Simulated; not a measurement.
# H_i (bond centre, by N) in AlGaN2 from one Python script

Aim: charge states, host run and transition levels of H_i (bond centre, by N) in AlGaN2 from one script on the program's Python interface. The model is a cell of 72 host atoms with 1 H put in.

Calculated with an electronic-structure code; plane-wave PAW DFT, PBEsol; Python script: charge states of a defect supercell, host, and levels with image-charge correction and alignment.

## Step 1: Set-up

The cell holds 73 atoms: 18 Al, 18 Ga, 36 N and 1 H. Its edges and angles: a = 9.440 Å, b = 9.440 Å, c = 10.193 Å, α = 90.0°, β = 90.0°, γ = 120.0°. It derives from AlGaN2 (space group P3m1). Nearest the centre at fractional (0.611, 0.389, 0.528): H73 at 0.00 Å, Al57 at 0.95 Å, N39 at 0.95 Å, N60 at 2.36 Å, Al33 at 2.42 Å, Al65 at 2.42 Å, N63 at 2.42 Å, N31 at 2.42 Å.

Coordinates:

```xyz
73
Lattice="9.4401 0.0000 0.0000 -4.7200 8.1753 0.0000 0.0000 0.0000 10.1926" Properties=species:S:1:pos:R:3 pbc="T T T"
Al    0.0000    0.0000    5.0939
Ga    1.5733    0.9084    2.5339
N     1.5733    0.9084    0.5736
N     0.0000    0.0000    3.1959
Al    0.0000    0.0000   10.1902
Ga    1.5733    0.9084    7.6302
N     1.5733    0.9084    5.6700
N     0.0000    0.0000    8.2923
Al   -1.5733    2.7251    5.0939
Ga    0.0000    3.6335    2.5339
N     0.0000    3.6335    0.5736
N    -1.5733    2.7251    3.1959
Al   -1.5733    2.7251   10.1902
Ga    0.0000    3.6335    7.6302
N     0.0000    3.6335    5.6700
N    -1.5733    2.7251    8.2923
Al   -3.1467    5.4502    5.0939
Ga   -1.5733    6.3586    2.5339
N    -1.5733    6.3586    0.5736
N    -3.1467    5.4502    3.1959
Al   -3.1467    5.4502   10.1902
Ga   -1.5733    6.3586    7.6302
N    -1.5733    6.3586    5.6700
N    -3.1467    5.4502    8.2923
Al    3.1467    0.0000    5.0939
Ga    4.7200    0.9084    2.5339
N     4.7200    0.9084    0.5736
N     3.1467    0.0000    3.1959
Al    3.1467    0.0000   10.1902
Ga    4.7200    0.9084    7.6302
N     4.7200    0.9084    5.6700
N     3.1467    0.0000    8.2923
Al    1.5733    2.7251    5.0939
Ga    3.1467    3.6335    2.5339
N     3.1467    3.6335    0.5736
N     1.5733    2.7251    3.1959
Al    1.5733    2.7251   10.1902
Ga    3.1467    3.6335    7.6302
N     3.1467    3.6335    5.6700
N     1.5733    2.7251    8.2923
Al    0.0000    5.4502    5.0939
Ga    1.5733    6.3586    2.5339
N     1.5733    6.3586    0.5736
N     0.0000    5.4502    3.1959
Al    0.0000    5.4502   10.1902
Ga    1.5733    6.3586    7.6302
N     1.5733    6.3586    5.6700
N     0.0000    5.4502    8.2923
Al    6.2934    0.0000    5.0939
Ga    7.8667    0.9084    2.5339
N     7.8667    0.9084    0.5736
N     6.2934    0.0000    3.1959
Al    6.2934    0.0000   10.1902
Ga    7.8667    0.9084    7.6302
N     7.8667    0.9084    5.6700
N     6.2934    0.0000    8.2923
Al    4.7200    2.7251    5.0939
Ga    6.2934    3.6335    2.5339
N     6.2934    3.6335    0.5736
N     4.7200    2.7251    3.1959
Al    4.7200    2.7251   10.1902
Ga    6.2934    3.6335    7.6302
N     6.2934    3.6335    5.6700
N     4.7200    2.7251    8.2923
Al    3.1467    5.4502    5.0939
Ga    4.7200    6.3586    2.5339
N     4.7200    6.3586    0.5736
N     3.1467    5.4502    3.1959
Al    3.1467    5.4502   10.1902
Ga    4.7200    6.3586    7.6302
N     4.7200    6.3586    5.6700
N     3.1467    5.4502    8.2923
H     3.9334    3.1793    5.3793
```

Screening for the image-charge correction: ε∞ = (5.11, 5.11, 5.28), ε0 = (9.11, 9.11, 10.27), from a response run on this crystal (DFPT, PBEsol) at that run's own cell.

The cell's shortest repeat is 9.4 Å.

## Step 2: The script

The script is meant to run each charge state in one cell with one kind of occupations, so that the energies compare, and then the host's unit cell on the matching mesh, with a search for its band edges. The last call forms corrections, levels and formation energies from the saved runs.

Contents of run.py:

```python
import dft as az
from dft.input_file.blocks import ChemicalPotentialInput, HostRunInput, PlaceLevelsInput

# H_i (bond centre, by N) in AlGaN2
STATES = [(-1, None), (0, 1), (1, None)]  # charge, total moment
EPSILON, STATIC = (5.11, 5.11, 5.28), (9.11, 9.11, 10.27)

host = (
    az.Lattice.of((3.14668549, 0.0, 0.0), (-1.57334275, 2.72510957, 0.0), (0.0, 0.0, 5.09631801))
    .atom("Al", (0.0, 0.0, 0.99952902))
    .atom("Ga", (0.66666667, 0.33333333, 0.4972043))
    .atom("N", (0.66666667, 0.33333333, 0.11255905))
    .atom("N", (0.0, 0.0, 0.62710764))
)
defect = (
    host.supercell(3, 3, 2)
    .atom("H", (1.833333, 1.166667, 1.055534), symmetry=False)
)


def settings(calculation):
    return calculation.functional("pbesol").basis(420, xc_grid=2, grid_basis="typed")


runs = []
for charge, moment in STATES:
    name = f"q{charge:+d}_m{moment}.run"
    state = settings(defect.calculation()).kpoints(1, 1, 1, shift=(0.25, 0.25, 0.25)).occupations("fermi_dirac", width=0.01)
    state = state.charge(charge).scf(max_iterations=100)
    if moment is not None:
        state = state.spin("collinear", total=moment, lock="hard")
    state = state.charged_corrections(epsilon=EPSILON, static_epsilon=STATIC, defect_position=(0.611111, 0.388889, 0.527767)).forces()
    state = state.relax(force_tolerance=0.02, max_steps=80, displacement_amplitude=0.05, displacement_seed=7315)
    try:
        outcome = state.band_table().checkpoint(write=name).run(threads=4, pin="off", max_ram="7360MiB")
    except (az.NonConvergedError, az.RefusalError) as failure:
        print(f"{name}: {type(failure).__name__}: {str(failure)[:300]}")
        continue
    report = outcome.report
    runs.append(name)
    print(f"{name}: F = {report['free_energy_ev']:.4f} eV, moment {report['magnetization_mub']:.3f}, {report['n_iterations']} iterations in the last SCF")

bulk = settings(host.calculation()).kpoints(3, 3, 2, shift=(0.25, 0.25, 0.25), path=["VBM", "CBM"], intervals=1).occupations("fixed").scf(self_checks="high").forces()
bulk = bulk.relax(force_tolerance=0.02)
outcome = bulk.basis(precision="f64").checkpoint(write="host.run").run(threads=4, pin="off", max_ram="7360MiB")
print(f"bulk: F = {outcome.report['free_energy_ev']:.4f} eV, band edges {outcome.report['band_edges_ev']}")

potentials = {
    "H": ChemicalPotentialInput(energy=-15.60929, dataset="<sha256 of the dataset>"),  # H2 molecule
}
levels = az.place_levels(PlaceLevelsInput(host=HostRunInput(run="host.run"), states=runs, chemical_potentials=potentials))
for level in levels.record.defects[0].levels:
    print(f"({level.upper_charge:+d}/{level.lower_charge:+d}) at {level.above_valence_ev:.3f} eV above the valence edge")
print(levels)
```

On the command line:

```sh
$ python run.py
```

Numbers of over 12 decimals in the logs are rounded to 6 here.

What it wrote:

```text
[... repeated set-up lines and file paths are left out, and long positions are rounded to six places ...]
RunWarning: step criteria met, but not accepted as converged: F and its Harris–Foulkes estimate disagree by 1.22e-4 eV (on a DFT+U run the figure also counts the on-site term, by absolute value), more than the 1.0e-4 eV allowed (the energy gate; [...]
RunWarning: step criteria met, but not accepted as converged: F and its Harris–Foulkes estimate disagree by 1.13e-4 eV (on a DFT+U run the figure also counts the on-site term, by absolute value), more than the 1.0e-4 eV allowed (the energy gate; [...]
RunWarning: step criteria met, but not accepted as converged: F and its Harris–Foulkes estimate disagree by 1.21e-4 eV (on a DFT+U run the figure also counts the on-site term, by absolute value), more than the 1.0e-4 eV allowed (the energy gate; [...]
DeckWarning: crystal.symmetry: narrowed to the stabiliser of the k-point mesh — unitary ops 6 → 1; [...]
q-1_mNone.run: F = -90522.8092 eV, moment 0.000, 6 iterations in the last SCF
q+0_m1.run: F = -90531.2409 eV, moment 1.000, 2 iterations in the last SCF
q+1_mNone.run: F = -90543.7007 eV, moment 0.000, 6 iterations in the last SCF
bulk: F = -5028.8547 eV, band edges [8.145797, 12.566696]
(+1/+0) at 3.668 eV above the valence edge
(+0/-1) at 0.351 eV above the valence edge
(+1/0) 3.668 eV above the valence edge (+3.809 eV without the band-filling correction), in the conduction band; not on the lower envelope
(0/-1) 0.351 eV above the valence edge (+0.210 eV without the band-filling correction), 2.474 eV under the conduction edge; not on the lower envelope
(+1/-1) 2.009 eV above the valence edge, 0.816 eV under the conduction edge: charges between them are lowest nowhere
formation energy of charge +1: -0.055 eV with the Fermi level at the valence edge
formation energy of charge 0: +3.613 eV with the Fermi level at the valence edge
formation energy of charge -1: +3.964 eV with the Fermi level at the valence edge
  edges by pbesol, gap 2.825 eV; the host is sampled to repeats of 13.89 Å
  the defect's cells are sampled to repeats of 13.89 Å, like sampling
  charge +1: -90543.4431 eV with its correction of +0.258 eV, at epsilon [9.11, 9.11, 10.27], aligned at sites: +0.0229 eV, mean over 32 atomic sites at or beyond 4.72 Å from the defect at [0.6111, 0.3889, 0.5278], with -0.000005 for the charge's moments and [...]
  charge 0: +0.000 eV for its dipole among its images, +0.004 omitted
  charge -1: -90522.6372 eV with its correction of +0.172 eV, at epsilon [9.11, 9.11, 10.27], aligned at sites: +0.0627 eV, mean over 32 atomic sites at or beyond 4.72 Å from the defect at [0.6111, 0.3889, 0.5278], with +0.017858 for the charge's moments and [...]
  of states[2] (q+1_mNone.run): how wide its charge is, is not read beside other atoms or cores, and a band state would take no correction. [...]
  of states[1] (q+0_m1.run): a band-filling correction moves a carrier to the host's band edge, which changes its energy by -0.141 eV; its displacements don't fall off away from the defect: farther atoms stand 0.015 Å off the host's places. [...]
  of states[0] (q-1_mNone.run): how wide its charge is, is not read beside other atoms or cores, and a band state would take no correction. [...]
```

Run time: 19 min. Hardware: 4 threads of Arm Neoverse V1, shared host; peak memory 0.45 GiB.

Formation energies (elemental references), with the Fermi level at the valence top and at the conduction bottom (gap 2.83 eV):

```
charge  at valence top (eV)  at conduction bottom (eV)
    +1                -0.06                       2.77
     0                 3.61                       3.61
    −1                 3.96                       1.14
```

```tsv
Fermi level (eV)	lowest formation energy (eV)
0.00	-0.06
0.26	0.20
0.51	0.46
0.77	0.71
1.03	0.97
1.28	1.23
1.54	1.49
1.80	1.74
2.06	1.91
2.31	1.65
2.57	1.40
2.83	1.14
```

Transition levels lie at 2.01 eV (+1/−1) above the valence top. The step +1/−1 skips a computed charge state: negative-U behaviour.

## Step 3: Summary of results

```yaml
gap_of_the_host: 2.83 eV
level_plus_1_over_0: 3.67 eV from the valence top, at or inside a band
level_0_minus_1: 0.35 eV from the valence top
```

**Reading.** Between neighbouring charges the script places (0/−1) at 0.35 eV above the valence top, in a gap of 2.83 eV. (+1/0) falls at or inside a band, where the carrier may not be bound to the defect. The image-charge corrections reach 0.26 eV. A band-filling term moves a level by 0.14 eV more. It also warns that far atoms have moved. The edges that the host run prints, 4.42 eV apart, are those of its mesh; the gap comes from the search along the path. The output names a band-filling correction: at some charge a carrier sits in a host band. Under elemental-reference conditions the lowest formation energy of the charges run is negative for Fermi levels from 0.00 to 0.05 eV. Only the listed charges were run, so further levels can't show. What this leaves open: one k-point off the zone centre stands for the whole zone; PBEsol makes the gap too small and tends to spread out bound carriers; where a gas molecule sets a chemical potential or the host's formation energy, its binding is uncorrected.

[Logs are printed without paths, hosts, clocks, repeated set-up lines and the standing remarks that a program may print on its own settings, such as how far it seeks lower states.]

[Hosts, paths, dates, database ids (printed as entryN), source tags and the programs' standing remarks are cut or masked in the printed files.]

[For some hosts the program warned that the k-mesh of the response run may be too coarse for force constants and the static dielectric constant; such warnings are not shown here.]
